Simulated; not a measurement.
All by the program, LDA, independent particles, without spin-orbit coupling, without spin polarisation; meshes and broadenings differ.

**Question.** Order these by electronic dielectric constant ε∞ (mean of the axes), highest first.
A. MgO (Fm-3m), 9.4 Å³ an atom
B. SiO2 (P3_221), 12.6 Å³ an atom
C. LiTaO3 (R3c), 10.6 Å³ an atom
D. SrLi2SnS4 (I-42m), 21.9 Å³ an atom

**Answer.** D (6.04), C (5.41), A (3.34), B (2.63).

For reference: LiTaO3, least direct gap 3.80 eV, ε∞ = 5.45 along the first axis, strongest peak along the first axis at 5.59 eV; MgO, least direct gap 4.62 eV, ε∞ = 3.34 along the first axis, strongest peak along the first axis at 10.80 eV; SiO2, least direct gap 6.07 eV, ε∞ = 2.63 along the first axis, strongest peak along the first axis at 10.03 eV; SrLi2SnS4, least direct gap 2.46 eV, ε∞ = 6.12 along the first axis, strongest peak along the first axis at 5.33 eV.

Measured cost of this study's runs, whether or not they are used above (cutoff 420 eV), on shared hosts:

| run | level | formula | atoms | k-mesh | dense mesh | hardware | wall time |
| --- | --- | --- | --- | --- | --- | --- | --- |
| SCF and bands | PBE | LiTaO3 | 10 | 5×5×5 | – | 4 threads of Intel Xeon Platinum 8488C (Sapphire Rapids) | 4 s |
| SCF and optical response | LDA | LiTaO3 | 10 | 5×5×5 | 6×6×6 | 4 threads of Intel Xeon Platinum 8488C (Sapphire Rapids) | 32 s |
| SCF and bands | PBE | MgO | 2 | 9×9×9 | – | 4 threads of Arm Neoverse V1 | 1.1 s |
| SCF and optical response | LDA | MgO | 2 | 9×9×9 | 12×12×12 | 4 threads of Arm Neoverse V1 | 3.9 s |
| SCF and bands | PBE | SiO2 | 9 | 5×5×4 | – | 4 threads of Intel Xeon Platinum 8488C (Sapphire Rapids) | 4.4 s |
| SCF and optical response | LDA | SiO2 | 9 | 5×5×4 | 6×6×4 | 4 threads of Intel Xeon Platinum 8488C (Sapphire Rapids) | 34 s |
| SCF and bands | PBE | SrLi2SnS4 | 8 | 5×5×5 | – | 4 threads of Intel Xeon 6975P-C (Granite Rapids) | 5.5 s |
| SCF and optical response | LDA | SrLi2SnS4 | 8 | 5×5×5 | 6×6×6 | 4 threads of Intel Xeon 6975P-C (Granite Rapids) | 39 s |
